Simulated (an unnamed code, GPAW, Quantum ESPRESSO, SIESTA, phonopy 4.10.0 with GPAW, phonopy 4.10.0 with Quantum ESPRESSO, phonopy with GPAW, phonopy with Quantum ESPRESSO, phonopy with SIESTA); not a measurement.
**InSb (F-43m): modes at Γ in several programs**

Aim: the zone-centre modes of InSb (F-43m) from the forces on displaced atoms, in more than one program.

Program: Quantum ESPRESSO 7.5. Level of theory: DFT LDA, scalar-relativistic, plane waves, JTH PAW pseudopotentials (first level). Results are calculated unless marked as measured.

Report form: the programs' logs are mostly left out.

### 1. Starting point

Symmetry: F-43m, No. 216, cubic system. The conventional cell has a = 6.478 Å, b = 6.478 Å, c = 6.478 Å, α = 90.00°, β = 90.00°, γ = 90.00°. Nearest to In lie 4 Sb at 2.81 Å. Nearest to Sb lie 4 In at 2.81 Å. Farther neighbours are not listed.

### 2. A first look

A cheap run with smearing and empty bands tells whether the crystal has a gap, which sets the smearing width and the k meshes later on.

This step: DFT LDA, scalar-relativistic, plane waves, PAW; PAW set soft_1 (unnamed code).

File input.yaml:

```yaml
crystal:
  lattice:
    - [0.0, 3.2391, 3.2391]
    - [3.2391, 0.0, 3.2391]
    - [3.2391, 3.2391, 0.0]
  atoms:
    - { symbol: In, position: [0.0, 0.0, 0.0] }
    - { symbol: Sb, position: [0.25, 0.25, 0.25] }
kpoints:
  mp_grid: { grid: [6, 6, 6] }
hamiltonian:
  xc: lda
  pseudopotentials: { kind: paw, paw: { folder: soft_1 }, xc_functional: pbe }
scf:
  occupations: { method: gaussian, width: 0.1 }
output:
  forces: true
  stress: true
  eigenvalues: true
```

Command:

```
$ dft run input.yaml --threads 4 --pin off --max-ram 9216MiB --backend cpu --events-out ev --progress --plain --runs-dir out
```

It took 3.6 s on 4 threads of Intel Xeon at 2.50GHz (Skylake/Cascade Lake), shared host; peak memory 0.35 GiB; 4.5 s of CPU time.

Worked out from the results:

* pressure: -0.5235 GPa
* volume per atom: 33.98 Å³
* gap on the k-mesh: 0 eV

No gap opens on this mesh, so smearing is kept; the start stands at -0.52 GPa.

### 3. Relaxing the cell, Quantum ESPRESSO LDA

A level has its own equilibrium cell, which is sought here; levels that aren't relaxed below take the first one's cell. Plane waves with JTH PAW potentials: the basis doesn't move with the atoms and converges with the cutoff.

This step: DFT LDA, scalar-relativistic, plane waves, JTH PAW pseudopotentials (Quantum ESPRESSO 7.5).

File relax.py:

```python
import os
import numpy as np
from ase.io import read, write
from ase.calculators.espresso import Espresso, EspressoProfile
from ase.constraints import FixSymmetry
from ase.optimize import BFGS
from ase.filters import FrechetCellFilter

def calculator(label):
    return Espresso(profile=EspressoProfile(command='mpirun -n 4 pw.x -nk 4', pseudo_dir=os.path.abspath('pseudo')), directory=label,
                    pseudopotentials={'In': 'In.upf', 'Sb': 'Sb.upf'}, kpts=(12, 12, 12),
                    input_data=dict(ecutwfc=54.0, ecutrho=270.0, occupations='smearing', smearing='fd', degauss=0.00735, conv_thr=1e-10,
                                    mixing_beta=0.7, electron_maxstep=200, tprnfor=True, tstress=True))

atoms = read('POSCAR')
atoms.set_constraint(FixSymmetry(atoms, symprec=1e-3))
atoms.calc = calculator('relax')
opt = BFGS(FrechetCellFilter(atoms), trajectory='relax.traj')
if not opt.run(fmax=0.002, steps=80):
    raise RuntimeError('relaxation not converged')
print('cell', atoms.cell.cellpar().round(4), 'volume per atom', round(atoms.get_volume() / len(atoms), 4))
```

File POSCAR:

```
In Sb
 1.0000000000000000
     0.0000000000000000    3.2391000000000001    3.2391000000000001
     3.2391000000000001    0.0000000000000000    3.2391000000000001
     3.2391000000000001    3.2391000000000001    0.0000000000000000
 In  Sb 
   1   1
Direct
  0.0000000000000000  0.0000000000000000 -0.0000000000000000
  0.2500000000000000  0.2500000000000000  0.2500000000000000
```

Command:

```
$ python relax.py
```

The steps of the relaxation:

```csv
step,energy less that of the first step (eV),volume (Å³)
1,0.0000,67.97
2,-0.0010,67.65
3,-0.0009,66.43
4,-0.0010,66.47
```

| conventional cell, symmetrised | before | after | change |
| --- | --- | --- | --- |
| a (Å) | 6.478 | 6.430 | -0.7 % |
| b (Å) | 6.478 | 6.430 | -0.7 % |
| c (Å) | 6.478 | 6.430 | -0.7 % |
| volume (Å³/atom) | 33.98 | 33.23 | -2.2 % |

The relaxed structure:

```xyz
2
Lattice="0.0000 3.2151 3.2151 3.2151 0.0000 3.2151 3.2151 3.2151 0.0000" Properties=species:S:1:pos:R:3 pbc="T T T"
In    0.0000    0.0000    0.0000
Sb    1.6075    1.6075    1.6075
```

Worked out from the results:

```
volume per atom : 33.23 Å³
```

The cutoff is raised for this step, since the stress converges more slowly than the forces and a low one would shrink the cell.

### 4. Displaced cells, Quantum ESPRESSO LDA (own cell)

At the zone centre all cells move alike, so single atoms of the unit cell are moved, by 0.02 Å along the few directions that symmetry leaves unlike.

File forces.py:

```python
import os
import numpy as np
from ase.io import read, write
from ase.calculators.espresso import Espresso, EspressoProfile
from glob import glob

def calculator(label):
    return Espresso(profile=EspressoProfile(command='mpirun -n 4 pw.x -nk 4', pseudo_dir=os.path.abspath('pseudo')), directory=label,
                    pseudopotentials={'In': 'In.upf', 'Sb': 'Sb.upf'}, kpts=(12, 12, 12),
                    input_data=dict(ecutwfc=40.0, ecutrho=200.0, occupations='smearing', smearing='fd', degauss=0.00735, conv_thr=1e-10,
                                    mixing_beta=0.7, electron_maxstep=200, tprnfor=True, tstress=False))

forces = []
for name in sorted(glob('POSCAR-*')):
    atoms = read(name, format='vasp')
    atoms.calc = calculator(name.replace('POSCAR', 'disp'))
    forces.append(atoms.get_forces())
    print(name, 'energy', round(atoms.get_potential_energy(), 6), 'eV  largest force', round(float(abs(forces[-1]).max()), 5), 'eV/A', flush=True)
np.save('forces.npy', np.array(forces))
```

File POSCAR:

```
In Sb
 1.0000000000000000
     0.0000000000000000    3.2150523000000044    3.2150523000000031
     3.2150522999999991    0.0000000000000000    3.2150523000000009
     3.2150522999999991    3.2150523000000018    0.0000000000000000
 In  Sb 
   1   1
Direct
  0.0000000000000000  0.0000000000000000  0.0000000000000000
  0.2500000000000000  0.2500000000000000  0.2500000000000000
```

File displace.py:

```python
import phonopy
from phonopy.interface.calculator import read_crystal_structure, write_supercells_with_displacements

cell, info = read_crystal_structure('POSCAR', interface_mode='vasp')
ph = phonopy.Phonopy(cell, supercell_matrix=[1, 1, 1], primitive_matrix='P')
ph.generate_displacements(distance=0.02)
write_supercells_with_displacements('vasp', ph.supercell, ph.supercells_with_displacements)
ph.save('phonopy_disp.yaml')
print(len(ph.supercells_with_displacements), 'displaced supercells of', len(ph.supercell), 'atoms')
```

Command:

```
$ python displace.py
$ python forces.py
```

The largest force component is 0.100 eV/Å. The forces are taken at 40 Ry, well under the cutoff of the relaxation, so they carry a larger basis error.

### 5. From forces to phonons, Quantum ESPRESSO LDA (own cell)

Forces over shifts give the constants, symmetry fills in the rest, and the drift of the forces is removed so that the acoustic modes vanish at Γ.

File phonons.py:

```python
import numpy as np
import phonopy

ph = phonopy.load('phonopy_disp.yaml', produce_fc=False, is_nac=False)
f = np.load('forces.npy')
ph.forces = f - f.mean(axis=1, keepdims=True)
ph.produce_force_constants()
ph.symmetrize_force_constants()
ph.run_qpoints([[0, 0, 0]])
print('THz', np.round(ph.qpoints.frequencies[0], 3))
ph.set_irreps([0, 0, 0], degeneracy_tolerance=0.05)
ph.show_irreps()
```

Command:

```
$ python phonons.py
```

Worked out from the results:

```
highest optical zone-centre mode (no LO-TO term) : 180.0 cm⁻¹
lowest optical zone-centre mode                  : 180.0 cm⁻¹
```

No LO-TO term; unit eigenvectors of the mass-weighted matrix. Modes at Γ, with each element's share of the kinetic energy:

```csv
mode,frequency (cm⁻¹),symmetry,In %,Sb %
1,0.0,T2,49,51
2,0.0,T2,49,51
3,0.0,T2,49,51
4,180.0,T2,51,49
5,180.0,T2,51,49
6,180.0,T2,51,49
```

Displacements in mode 6 (180.0 cm⁻¹), the largest set to 1:
```
In1  0.00  1.00  0.60
Sb2  0.00 -0.94 -0.57
```

The lowest optical mode at Γ lies at 180 cm⁻¹.

### 6. The level's own cell, GPAW LDA

A level has its own equilibrium cell, which is sought here; levels that aren't relaxed below take the first one's cell. Plane waves don't move with the atoms and converge with the cutoff; the PAW setups add fixed atomic parts.

This step: DFT LDA, scalar-relativistic, plane waves, GPAW PAW setups (GPAW 26.7.0).

File relax.py:

```python
import os
import numpy as np
from ase.io import read, write
from gpaw import GPAW, PW, FermiDirac
from ase.constraints import FixSymmetry
from ase.optimize import BFGS
from ase.filters import FrechetCellFilter

def calculator(label):
    return GPAW(mode=PW(650), xc='LDA', kpts={'size': (12, 12, 12), 'gamma': True}, occupations=FermiDirac(0.1),
                convergence={'forces': 1e-4, 'density': 1e-7}, maxiter=200, txt=label + '.txt')

atoms = read('POSCAR')
atoms.set_constraint(FixSymmetry(atoms, symprec=1e-3))
atoms.calc = calculator('relax')
opt = BFGS(FrechetCellFilter(atoms), trajectory='relax.traj')
if not opt.run(fmax=0.002, steps=80):
    raise RuntimeError('relaxation not converged')
print('cell', atoms.cell.cellpar().round(4), 'volume per atom', round(atoms.get_volume() / len(atoms), 4))
```

POSCAR is that of step 4.

Command:

```
$ mpirun -n 4 gpaw python relax.py
```

Little changed from the start: no atom moved by 0.005 Å and no cell edge by 0.1 %.

Worked out from the results:

| Quantity | Value |
| --- | --- |
| volume per atom | 33.28 Å³ |

Its volume is 0.1 % above that of the first level. The cutoff is raised for this step, since the stress converges more slowly than the forces and a low one would shrink the cell.

### 7. Forces on displaced atoms, GPAW LDA (own cell)

File forces.py:

```python
import os
import numpy as np
from ase.io import read, write
from gpaw import GPAW, PW, FermiDirac
from glob import glob
from ase.parallel import parprint, world

def calculator(label):
    return GPAW(mode=PW(600), xc='LDA', kpts={'size': (12, 12, 12), 'gamma': True}, occupations=FermiDirac(0.1),
                convergence={'forces': 1e-4, 'density': 1e-7}, maxiter=200, txt=label + '.txt')

forces = []
for name in sorted(glob('POSCAR-*')):
    atoms = read(name, format='vasp')
    atoms.calc = calculator(name.replace('POSCAR', 'disp'))
    forces.append(atoms.get_forces())
    parprint(name, 'energy', round(atoms.get_potential_energy(), 6), 'eV  largest force', round(float(abs(forces[-1]).max()), 5), 'eV/A', flush=True)
if world.rank == 0:
    np.save('forces.npy', np.array(forces))
```

File POSCAR:

```
In Sb
 1.0000000000000000
     0.0000000000000000    3.2164437000000006    3.2164436999999997
     3.2164436999999992    0.0000000000000000    3.2164436999999997
     3.2164436999999992    3.2164437000000001    0.0000000000000000
 In  Sb 
   1   1
Direct
  0.0000000000000000  0.0000000000000000  0.0000000000000000
  0.2499999999999999  0.2500000000000001  0.2500000000000000
```

displace.py is that of step 4.

Command:

```
$ python displace.py
$ mpirun -n 4 gpaw python forces.py
```

Worked out from the results:

```
net force left over, by displaced cell : 0, 0 eV/Å
```

The largest force component is 0.098 eV/Å.

### 8. Force constants by phonopy, GPAW LDA (own cell)

phonons.py is that of step 5.

Command:

```
$ python phonons.py
```

Worked out from the results:

* highest optical zone-centre mode (no LO-TO term): 178.8 cm⁻¹
* lowest optical zone-centre mode: 178.8 cm⁻¹

No LO-TO term; unit eigenvectors of the mass-weighted matrix. Modes at Γ, with each element's share of the kinetic energy:

```
mode  frequency (cm⁻¹)  symmetry  In %  Sb %
   1               0.0        T2    49    51
   2               0.0        T2    49    51
   3               0.0        T2    49    51
   4             178.8        T2    51    49
   5             178.8        T2    51    49
   6             178.8        T2    51    49
```

The highest optical mode goes from 180.0 cm⁻¹ in the first level to 178.8 cm⁻¹, in a cell 0.1 % larger.

### 9. The two compared: Quantum ESPRESSO LDA JTH PAW 40 (own cell) and GPAW LDA 600 (own cell)

Modes are matched by rank at each shared wavevector, so modes of unlike symmetry can be paired where their order differs.

Numbers from this step:

| Item | Value |
| --- | --- |
| root-mean-square difference | 1.18 cm⁻¹ |
| largest difference | 1.18 cm⁻¹ |

Mode numbers are those of the first run; the acoustic modes at Γ are left out. Frequencies side by side, by row:

```csv
q (reciprocal lattice),mode,Quantum ESPRESSO LDA JTH PAW 40 (own cell) (cm⁻¹),GPAW LDA 600 (own cell) (cm⁻¹)
0 0 0,4,180,178.8
0 0 0,5,180,178.8
0 0 0,6,180,178.8
```

The largest difference on the solved modes is 1.18 cm⁻¹, 0.66 % of the first level's highest frequency.

### 10. The level's own cell, SIESTA LDA DZP

A level has its own equilibrium cell, which is sought here; levels that aren't relaxed below take the first one's cell. Strictly confined atomic orbitals (DZP) keep the basis small; forces then carry an error of the basis and a ripple from the real-space grid.

This step: DFT LDA, numerical atomic orbitals (DZP), PseudoDojo norm-conserving pseudopotentials converted to PSML (SIESTA 5.4.2).

File relax.py:

```python
import os
import numpy as np
from ase.io import read, write
from ase.units import Rydberg
from ase.calculators.siesta import Siesta
from ase.calculators.siesta.parameters import Species
from ase.constraints import FixSymmetry
from ase.optimize import BFGS
from ase.filters import FrechetCellFilter

def calculator(label):
    return Siesta(label='siesta', directory=label, command='mpirun -n 4 siesta < PREFIX.fdf > PREFIX.out', xc='PW92', basis_set='DZP',
                  energy_shift=0.005 * Rydberg, mesh_cutoff=800 * Rydberg, spin='non-polarized', pseudo_path=os.path.abspath('pseudo'), symlink_pseudos=True,
                  species=[Species(symbol=e, basis_set='DZP', pseudopotential=e + '.psml') for e in ['In', 'Sb']],
                  fdf_arguments={'kgrid.MonkhorstPack': ['12 0 0 0.0', '0 12 0 0.0', '0 0 12 0.0'], 'SCF.DM.Tolerance': 1e-6, 'MaxSCFIterations': 200, 'SCF.MustConverge': True,
                                 'ElectronicTemperature': '0.1 eV', 'SCF.Mixer.Weight': 0.2, 'SCF.Mixer.History': 8, 'Diag.ParallelOverK': True,
                                 'Grid.CellSampling': ['0.5 0.5 0.0', '0.5 0.0 0.5', '0.0 0.5 0.5']})

atoms = read('POSCAR')
atoms.set_constraint(FixSymmetry(atoms, symprec=1e-3))
atoms.calc = calculator('relax')
opt = BFGS(FrechetCellFilter(atoms), trajectory='relax.traj')
if not opt.run(fmax=0.002, steps=80):
    raise RuntimeError('relaxation not converged')
print('cell', atoms.cell.cellpar().round(4), 'volume per atom', round(atoms.get_volume() / len(atoms), 4))
```

File POSCAR:

```
In Sb
 1.0000000000000000
     0.0000000000000000    3.2150523000000044    3.2150523000000031
     3.2150522999999991    0.0000000000000000    3.2150523000000009
     3.2150522999999991    3.2150523000000018    0.0000000000000000
 In  Sb 
   1   1
Direct
  0.0000000000000000  0.0000000000000000  0.0000000000000000
  0.2500000000000000  0.2500000000000000  0.2500000000000000
```

Command:

```
$ python relax.py
```

Step by step:

```
step  energy less that of the first step (eV)  largest force (eV/Å)  volume (Å³)
   1                                   0.0000                0.0002        66.47
   2                                  -0.0006                0.0002        66.65
   3                                  -0.0016                0.0001        67.32
```

```
conventional cell, symmetrised  before  after  change
                         a (Å)   6.430  6.457  +0.4 %
                         b (Å)   6.430  6.457  +0.4 %
                         c (Å)   6.430  6.457  +0.4 %
              volume (Å³/atom)   33.23  33.66  +1.3 %
```

The relaxed structure:

```cif
data_structure
_symmetry_space_group_name_H-M 'P 1'
_symmetry_Int_Tables_number 1
_cell_length_a 4.5661
_cell_length_b 4.5661
_cell_length_c 4.5661
_cell_angle_alpha 60.000
_cell_angle_beta 60.000
_cell_angle_gamma 60.000
_cell_volume 67.32
loop_
_atom_site_label
_atom_site_type_symbol
_atom_site_fract_x
_atom_site_fract_y
_atom_site_fract_z
_atom_site_occupancy
In1 In 0.00000 0.00000 0.00000 1
Sb2 Sb 0.25000 0.25000 0.25000 1
```

Numbers from this step:

```yaml
volume_per_atom: 33.66 Å³
```

Its volume is 1.3 % above that of the first level.

[end of part 1 of 2]

[Host names and launcher messages were left out of these logs when they were recorded.]

[Logs are printed without paths, hosts, clocks, repeated set-up lines and the standing remarks that a program may print on its own settings, such as how far it seeks lower states.]

[Hosts, paths, dates, database ids (printed as entryN), source tags and the programs' standing remarks are cut or masked in the printed files.]
